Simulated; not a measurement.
Entries from a set of simulations; values are calculated unless marked as measured.

## MgO (Periclase, Fm-3m): from the cell to its phonons

The structure is cubic, space group Fm-3m (No. 225). Conventional cell: a = 4.214 Å, b = 4.214 Å, c = 4.214 Å, α = 90.00°, β = 90.00°, γ = 90.00°. Nearest to Mg lie 6 O at 2.11 Å. Nearest to O lie 6 Mg at 2.11 Å. Farther neighbours and most contacts between anions are not listed.

* method: DFT PBEsol, scalar-relativistic, plane waves, PAW
* program: unnamed code
* settings of one run: cutoff 420 eV, 12×12×12 k-mesh, 4×4×4 q-mesh, fixed occupations
* cost: 3 runs, 96 s in all on 4 threads of Arm Neoverse V1, shared host (the runs of this entry)
* notes: The database entry behind the starting cell differs from later determinations by our own check (about 0.1 % long). With the macroscopic field of the longitudinal modes the top of the zone-centre spectrum lies at 692 cm⁻¹, against 388 cm⁻¹ without it. These are harmonic frequencies at zero temperature: anharmonic shifts, linewidths and thermal expansion are left out.
* space group (within 0.01 Å): Fm-3m
* volume per atom: 9.36 Å³
* gap on the k-mesh: 4.62 eV
* highest optical mode at the zone centre (no LO-TO term): 388 cm⁻¹
* top of the zone-centre spectrum with the field: 692 cm⁻¹
* lowest optical zone-centre mode: 388 cm⁻¹
* mean high-frequency dielectric constant: 3.25
* mean static dielectric constant: 10.4
* largest Born charge (third of the trace): 1.98 e
* lowest mode on the q mesh (acoustic modes at Γ apart): 179 cm⁻¹
* highest frequency on the path or at a solved wavevector: 692 cm⁻¹
* zero-point energy per atom: 72.2 meV
* heat capacity at 300 K: 18.7 J/(mol atoms K)
* vibrational entropy at 300 K: 14.1 J/(mol atoms K)
* Debye temperature (second moment): 751 K
* imaginary modes on the 4×4×4 q mesh: none

The structure is a minimum as far as tested: no mode is imaginary at the 8 irreducible wavevectors of the 4×4×4 mesh, and the softest away from the acoustic zeros lies at 179 cm⁻¹. Without the field, the optical modes at Γ form one degenerate level at 388 cm⁻¹.

[Hosts, paths, dates, database ids (printed as entryN), source tags and the programs' standing remarks are cut or masked in the printed files.]
